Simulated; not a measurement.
# Cost against accuracy in the optics of C

How far do the settings move the optical read-outs of C?

Main program and level: unnamed code; DFT, PBE, plane-wave PAW, default files, scalar-relativistic, independent-particle optical response without local fields.

**1. The starting structure**

The cell holds 2 atoms: 2 C. Cell: a = 2.470 Å, b = 2.470 Å, c = 23.868 Å, α = 90.0°, β = 90.0°, γ = 60.0°. It derives from C. One layer cut from layered C. Vacuum lies along c. The height across the vacuum is the one that the program set for its solve, not the one typed.

**2. Relaxation**

The structure was built or cut out here, so it is relaxed before any spectrum is computed.

This step: DFT, PBE, plane-wave PAW, default files, scalar-relativistic, relaxation.

Contents of input.yaml:

```yaml
crystal:
  lattice:
    - [2.47, 0.0, 0.0]
    - [1.235, 2.13908275, 0.0]
    - [0.0, 0.0, 16.03395]
  atoms:
    - { symbol: C, position: [0.0, 0.0, 0.49894131] }
    - { symbol: C, position: [0.66666667, 0.66666667, 0.50105869] }
  periodic: [true, true, false]
kpoints:
  mp_grid: { grid: [12, 12, 1] }
scf:
  occupations: { method: fermi_dirac, width: 0.05 }
hamiltonian:
  xc: pbe
  pseudopotentials: { kind: paw }
output:
  forces: true
  stress: true
relax:
  f_tol: 0.02
  max_steps: 50
  cell: {}
```

Run with:

```
$ dft run input.yaml --threads 4 --pin off --max-ram 8192MiB --backend cpu --events-out ev --progress --plain --runs-dir out
```

Numbers of over 12 decimals in the logs are rounded to 6 here.

Output:

```text
[...]
--- Relaxed structure (4 steps of the walk, 4 accepted, 1 SCFs on fresh bases) ---
  F+E_penalty+E_count = -501.88001051 eV   max|allowed force component| = 5.058e-5 eV/Å   (the final SCF, on the basis selected at the relaxed cell)
  cell:  # Å, volume = 125.7636 Å³
    - [2.466636, 0.0, 0]
    - [1.233318, 2.136169, 0]
    - [0, 0, 23.867900]
  atoms:
    - { symbol: C, position: [-5.887047529665824e-17, -1.5034270262995767e-17, 0.335889] }
    - { symbol: C, position: [0.666667, 0.666667, 0.335889] }
[key lines of the parts left out:]
SCF converged after 4 iterations
Free energy (F): -501.880011 eV
Fermi energy:    -4.246901 eV
P = ½ c Tr σ = -0.0022 N/m
```

Run time: 2.3 s. Hardware: 4 threads of Arm Neoverse V1, shared host; peak memory 0.34 GiB.

With the open boundary the program solves in a cell lengthened to 23.9 Å along the normal; volumes below are of that cell.

The steps of the relaxation:

| step | energy less that of the first step (eV) | largest force component (eV/Å) | volume (Å³) |
| --- | --- | --- | --- |
| 1 | 0.0000 | 0.5703 | 126.11 |
| 2 | -0.0088 | 0.1855 | 126.03 |
| 3 | -0.0101 | 0.0093 | 125.57 |
| 4 | -0.0101 | 0.0000 | 125.76 |
| 5* | -0.0099 | 0.0001 | 125.76 |

Relaxation steps marked * repeat the geometry before them on a plane-wave basis chosen anew for their cell, so energy and pressure can jump there.

The run keeps the 12 symmetry operations that it works with, so distortions that break them were not tested.

| cell as run | before | after | change |
| --- | --- | --- | --- |
| a (Å) | 2.470 | 2.467 | -0.1 % |
| b (Å) | 2.470 | 2.467 | -0.1 % |

The atoms that moved most (Å, along periodic axes as changes of fractional coordinates times the final cell, across vacuum about the mean position):

| atom | dx | dy | dz | length |
| --- | --- | --- | --- | --- |
| C1 | 0.000 | 0.000 | 0.017 | 0.017 |
| C2 | 0.000 | 0.000 | -0.017 | 0.017 |

The relaxed structure:

```
C
1.0
     2.46664    0.00000    0.00000
     1.23332    2.13617    0.00000
     0.00000    0.00000   23.86790
C
2
Direct
  0.00000 0.00000 0.33589
  0.66667 0.66667 0.33589
```

The relaxation ends with a largest force component of 5.1e-5 eV/Å.

**3. Spectrum**

The spectrum is a sum over vertical transitions between filled and empty bands at the fixed density, so many empty bands are needed.

This step: DFT, PBE, plane-wave PAW, default files, scalar-relativistic, independent-particle optical response without local fields.

Contents of input.yaml:

```yaml
crystal:
  lattice:
    - [2.4666357225, 0.0, 0.0]
    - [1.2333178612, 2.1361691975, 0.0]
    - [0.0, 0.0, 15.0]
  atoms:
    - { symbol: C, position: [0.0, 0.0, 0.5000001005] }
    - { symbol: C, position: [0.6666666667, 0.6666666667, 0.4999998995] }
kpoints:
  mp_grid: { grid: [16, 16, 1] }
scf:
  occupations: { method: fermi_dirac, width: 0.1 }
hamiltonian:
  xc: pbe
  pseudopotentials: { kind: paw }
output:
  optics:
    e_range: [0, 10]
    de: 0.05
    sigma: 0.05
    drude_damping: 0.03
    nscf_kmesh: { grid: [30, 30, 1] }
    bands: { spectra_wanted_up_to: 10 }
```

Output:

```text
[...]
Crystal: 2 atoms, lattice volume = 79.037 Å³
Basis set: ecut = 420 eV, 1485 PW (Γ)
Bands: 8, of which v1, the nominal top of the filled ones, is band 4 counted from 1 (3 counted from 0)
[...]
k-points: 30 of 256
[...]
SCF 1 converged in 7 iterations: F = -501.886421 eV  dr2 = 2.15e-12
[...]
SCF converged after 7 iterations
Free energy (F): -501.886421 eV
[...]
Fermi energy:    -1.735433 eV
[...]
(head of the table of spectra)
# intraband_term = drude
# n_periodic_directions = 2
# eps1_interband_at_0(xx yy zz xy xz yz) = 20.382797 20.382797 1.342856 -0.000000 0.000000 -0.000000
# eps1_interband_at_0_completed(xx yy zz) = 20.399457 20.399457 1.394824
# k_sum = mesh_cells
# eps2_relative_error = 0.0016
# drude_weight_relative_error = 0.0013
# eps1_interband_at_0_relative_error = 0.0037
# f_sum_interband_n_eff(xx yy zz) = 6.184920 6.184920 3.987575
# f_sum_interband_n_eff_momentum_only(xx yy zz) = 6.988158 6.988158 5.204462
# fermi_ev = -1.731935
# fermi_mp_grid = 30 30 1
# fermi_mp_shift = 0 0 0
# occupation_method = fermi_dirac
# smearing_width_ev = 1e-1
# drude_damping_ev = 3e-2
# drude_plasma_energy_squared_ev2(xx yy zz xy xz yz) = 0.533666 0.533666 0.000000 -0.000000 0.000000 0.000000
# drude_plasma_energy_ev(xx yy zz) = 0.730524 0.730524 0.000000
# f_sum_intraband_n_eff(xx yy zz) = 0.030591 0.030591 0.000000
# f_sum_n_eff(xx yy zz) = 6.215510 6.215510 3.987575 of n_electrons = 8.000000
```

Elapsed: 8.8 s, on 4 threads; peak memory 0.88 GiB; 33 s of CPU time.

This step gave:

| Item | Value |
| --- | --- |
| strongest absorbance peak | 4.042 eV |
| peak absorbance | 13.88 % |
| bands summed | 17 |
| spectra valid up to | 15.88 eV |
| program's estimate of the k-sum error in Im epsilon | 0.16 % |
| electrons in the f-sum | 6.216 |

The absorbance of the free sheet, E ∥ x or y has structure finer than the step of the table below, so its rows give means over 0.5 eV, whole bins alone (the curve runs from 0.3 to 10 eV). Peaks (eV: height): 4.05: 13.8.

The absorbance of the free sheet, E ∥ x or y by photon energy; means over each step:

photon energy (eV), absorbance of the free sheet, E ∥ x or y (%) and a bar:
```
      1.0        2.3 #######
      1.5        2.6 #######
      2.0        2.9 ########
      2.5        3.3 ##########
      3.0        4.1 ############
      3.5        5.7 #################
      4.0        9.8 ##############################
      4.5        5.3 ################
      5.0        3.1 #########
      5.5        2.1 ######
      6.0        1.5 ####
      6.5        1.1 ###
      7.0        0.8 ##
      7.5        0.6 #
      8.0        0.5 #
      8.5        0.4 
      9.0        0.3 
      9.5        0.2
```

**4. Settings drawn wide**

A setting or two is moved away from the usual value to see whether the spectrum cares.

input.yaml, as its differences from that of step 3:

```diff
@@ -11,3 +11,3 @@
 scf:
-  occupations: { method: fermi_dirac, width: 0.1 }
+  occupations: { method: cold, width: 0.025 }
 hamiltonian:
@@ -23 +23,3 @@
     bands: { spectra_wanted_up_to: 10 }
+basis:
+  ecutwfc: "800 eV"
```

Output:

```text
[...]
Crystal: 2 atoms, lattice volume = 79.037 Å³
Basis set: ecut = 800 eV, 4077 PW (Γ)
Bands: 8, of which v1, the nominal top of the filled ones, is band 4 counted from 1 (3 counted from 0)
[...]
k-points: 30 of 256
[...]
SCF 1 converged in 7 iterations: F = -501.893661 eV  dr2 = 1.89e-12
[...]
SCF converged after 7 iterations
[...]
Free energy (F): -501.893661 eV
[...]
Fermi energy:    -1.717233 eV
[...]
(head of the table of spectra)
# intraband_term = drude
# n_periodic_directions = 2
[...]
# eps1_interband_at_0_completed(xx yy zz) = 73.351644 73.351644 1.394797
# k_sum = mesh_cells
# eps2_relative_error = 0.0013
# drude_weight_relative_error = 0.5000
# eps1_interband_at_0_relative_error = 0.5000
# f_sum_interband_n_eff(xx yy zz) = 5.481367 5.481367 3.342705
# f_sum_interband_n_eff_momentum_only(xx yy zz) = 5.952441 5.952441 4.550602
# fermi_ev = -1.738351
# fermi_mp_grid = 30 30 1
# fermi_mp_shift = 0 0 0
# occupation_method = cold
# smearing_width_ev = 2.5e-2
# drude_damping_ev = 3e-2
[...]
# drude_plasma_energy_ev(xx yy zz) = 0.210583 0.210583 0.000000
# f_sum_intraband_n_eff(xx yy zz) = 0.002542 0.002542 0.000000
# f_sum_n_eff(xx yy zz) = 5.483909 5.483909 3.342705 of n_electrons = 8.000000
```

It took 18 s on 4 threads; peak memory 1 GiB; 69 s of CPU time.

This step gave:

* bands summed: 13
* spectra valid up to: 14.04 eV
* program's estimate of the k-sum error in Im epsilon: 0.13 %
* electrons in the f-sum: 5.484

The runs together. Absorbance of the free sheet against photon energy; read off at these points:

| photon energy (eV) | base run (%) | settings drawn wide (%) |
| --- | --- | --- |
| 0.500 | 1.97 | 2.29 |
| 0.750 | 2.23 | 2.32 |
| 1.000 | 2.35 | 2.38 |
| 1.250 | 2.45 | 2.45 |
| 1.500 | 2.56 | 2.56 |
| 1.750 | 2.69 | 2.69 |
| 2.000 | 2.85 | 2.85 |
| 2.250 | 3.06 | 3.06 |
| 2.500 | 3.32 | 3.32 |
| 2.750 | 3.65 | 3.65 |
| 3.000 | 4.09 | 4.09 |
| 3.250 | 4.69 | 4.69 |
| 3.500 | 5.59 | 5.59 |
| 3.750 | 7.14 | 7.15 |
| 4.000 | 12.7 | 12.7 |
| 4.050 | 13.8 | 13.8 |
| 4.250 | 7.49 | 7.49 |
| 4.500 | 5.16 | 5.15 |
| 4.750 | 3.90 | 3.90 |
| 5.000 | 3.08 | 3.08 |
| 5.250 | 2.49 | 2.49 |
| 5.500 | 2.06 | 2.05 |
| 5.750 | 1.72 | 1.72 |
| 6.000 | 1.45 | 1.45 |
| 6.250 | 1.23 | 1.23 |
| 6.500 | 1.06 | 1.06 |
| 6.750 | 0.911 | 0.911 |
| 7.000 | 0.790 | 0.790 |
| 7.250 | 0.689 | 0.688 |
| 7.500 | 0.602 | 0.602 |
| 7.750 | 0.529 | 0.529 |
| 8.000 | 0.466 | 0.466 |
| 8.250 | 0.412 | 0.412 |
| 8.500 | 0.366 | 0.365 |
| 8.750 | 0.325 | 0.325 |
| 9.000 | 0.290 | 0.290 |
| 9.250 | 0.259 | 0.259 |
| 9.500 | 0.232 | 0.232 |
| 9.750 | 0.209 | 0.208 |
| 10.000 | 0.190 | 0.188 |

The strongest peak stays at 4.04 eV, at 2.1 times the base run's time.

**5. Sum at the mesh points, 29×29×1**

How good is the plain sum over mesh points?

input.yaml, the sections that differ from step 4:

```yaml
scf:
  occupations: { method: fermi_dirac, width: 0.1 }
output:
  optics:
    e_range: [0, 10]
    de: 0.05
    sigma: 0.05
    drude_damping: 0.03
    nscf_kmesh: { grid: [29, 29, 1] }
    kdotp_interpolation: "off"
    bands: { spectra_wanted_up_to: 10 }
# crystal, kpoints, hamiltonian: as in step 4
# basis: removed
```

Output:

```text
[...]
Crystal: 2 atoms, lattice volume = 79.037 Å³
Basis set: ecut = 420 eV, 1485 PW (Γ)
Bands: 8, of which v1, the nominal top of the filled ones, is band 4 counted from 1 (3 counted from 0)
[...]
k-points: 30 of 256
[...]
SCF 1 converged in 7 iterations: F = -501.886421 eV  dr2 = 2.15e-12
[...]
SCF converged after 7 iterations
Free energy (F): -501.886421 eV
[...]
Fermi energy:    -1.735433 eV
[...]
(head of the table of spectra)
# intraband_term = drude
# n_periodic_directions = 2
[...]
# eps1_interband_at_0_completed(xx yy zz) = 8.008166 8.008166 1.394697
# k_sum = mesh_points (output.optics.kdotp_interpolation: off)
# f_sum_interband_n_eff(xx yy zz) = 6.191348 6.191348 3.993689
# f_sum_interband_n_eff_momentum_only(xx yy zz) = 6.998487 6.998487 5.208374
# fermi_ev = -1.732922
# fermi_mp_grid = 29 29 1
# fermi_mp_shift = 0 0 0
# occupation_method = fermi_dirac
# smearing_width_ev = 1e-1
# intraband_participation_number = 6.672557 of 841 mesh points
# intraband_mesh_spread = 2.037647
# drude_damping_ev = 3e-2
[...]
# drude_plasma_energy_ev(xx yy zz) = 0.607169 0.607169 0.000000
# intraband_mesh_error_estimate(xx yy zz lowest highest) = -0.281182 -0.281182 none -0.281182 -0.281182
# f_sum_intraband_n_eff(xx yy zz) = 0.021132 0.021132 0.000000
# f_sum_n_eff(xx yy zz) = 6.212480 6.212480 3.993689 of n_electrons = 8.000000
```

Wall time 4.1 s (4 threads); peak memory 0.36 GiB; 15 s of CPU time.

Numbers from this step:

```
bands summed           : 17
spectra valid up to    : 16.07 eV
electrons in the f-sum : 6.212
```

The sum runs over mesh points 0.10 Å⁻¹ apart with no interpolation, so peaks are partly noise of the mesh, and the Drude plasma energy, a sum over the Fermi surface, isn't converged.

The absorbance of the free sheet has structure finer than the step of the table below, so its rows give means over 0.25 eV, whole bins alone (the curve runs from 0.3 to 10 eV). Peaks (eV: height): base run 4.050: 13.8; sum at the mesh points, 29×29×1 0.600: 16.7, 1.600: 16.1, 2.800: 12.6, 3.600: 24.2, 4.000: 18.3, 4.150: 16.6, 4.400: 14.0.

The runs together. Table of absorbance of the free sheet by photon energy; means over each step:

| photon energy (eV) | base run (%) | sum at the mesh points, 29×29×1 (%) |
| --- | --- | --- |
| 0.50 | 1.95 | 3.91 |
| 0.75 | 2.22 | 2.99 |
| 1.00 | 2.35 | 0.00856 |
| 1.25 | 2.45 | 1.31 |
| 1.50 | 2.56 | 5.55 |
| 1.75 | 2.69 | 1.61 |
| 2.00 | 2.85 | 1.50 |
| 2.25 | 3.06 | 1.91 |
| 2.50 | 3.32 | 4.65 |
| 2.75 | 3.65 | 5.87 |
| 3.00 | 4.10 | 1.54 |
| 3.25 | 4.71 | 2.07 |
| 3.50 | 5.62 | 7.75 |
| 3.75 | 7.25 | 6.89 |
| 4.00 | 11.3 | 9.43 |
| 4.25 | 7.77 | 7.00 |
| 4.50 | 5.20 | 5.24 |
| 4.75 | 3.92 | 5.23 |
| 5.00 | 3.09 | 1.98 |
| 5.25 | 2.50 | 2.00 |
| 5.50 | 2.06 | 3.01 |
| 5.75 | 1.72 | 0.496 |
| 6.00 | 1.45 | 2.82 |
| 6.25 | 1.23 | 0.531 |
| 6.50 | 1.06 | 0.974 |
| 6.75 | 0.912 | 1.17 |
| 7.00 | 0.791 | 0.530 |
| 7.25 | 0.689 | 0.780 |
| 7.50 | 0.603 | 0.974 |
| 7.75 | 0.529 | 0.0841 |
| 8.00 | 0.467 | 0.409 |
| 8.25 | 0.413 | 0.712 |
| 8.50 | 0.366 | 0.184 |
| 8.75 | 0.325 | 0.441 |
| 9.00 | 0.290 | 0.350 |
| 9.25 | 0.259 | 0.0853 |
| 9.50 | 0.232 | 0.169 |
| 9.75 | 0.209 | 0.440 |

**6. A changed input**

In this try the input is made faulty on purpose, to show what that does.

input.yaml, the sections that differ from step 5:

```yaml
scf:
  occupations: { method: fermi_dirac, width: 0.1 }
  max_iter: 60
output:
  optics:
    e_range: [0, 10]
    de: 0.05
    sigma: 0.05
    drude_damping: 0.03
    nscf_kmesh: { grid: [30, 30, 1] }
    bands: { spectra_wanted_up_to: 10 }
    CSHIFT: 2000
# crystal, kpoints, hamiltonian: as in step 5
```

Output:

```text
Error: YAML parse error: error: line 25 column 5: unknown field `CSHIFT`, expected one of e_range, de, sigma, scheme, scissors, drude_damping, nscf_kmesh, kdotp_interpolation, bands, direct_gap_floor, off_mesh_gap_check, smearing_carriers
  --> <input>:25:5
   |
23 |     nscf_kmesh: { grid: [30, 30, 1] }
24 |     bands: { spectra_wanted_up_to: 10 }
25 |     CSHIFT: 2000
   |     ^ unknown field `CSHIFT`, expected one of e_range, de, sigma, scheme, scissors, drude_damping, nscf_kmesh, kdotp_interpolation, bands, direct_gap_floor, off_mesh_gap_check, smearing_carriers
```

It took 0.02 s on 4 threads; peak memory 0.023 GiB.

The run ended with an error.

The program's message: “Error: YAML parse error: error: line 25 column 5: unknown field `CSHIFT`, expected one of e_range, de, sigma, scheme, scissors, drude_damping, nscf_kmesh, kdotp_interpolation, bands, direct_gap_floor, …”

The change that led to it: output.optics.CSHIFT = 2000.

The cure is to go back to the base run's input.

(Part 1 of 2 ends here.)

[Logs are printed without paths, hosts, clocks, repeated set-up lines and the standing remarks that a program may print on its own settings, such as how far it seeks lower states.]

[Hosts, paths, dates, database ids (printed as entryN), source tags and the programs' standing remarks are cut or masked in the printed files.]
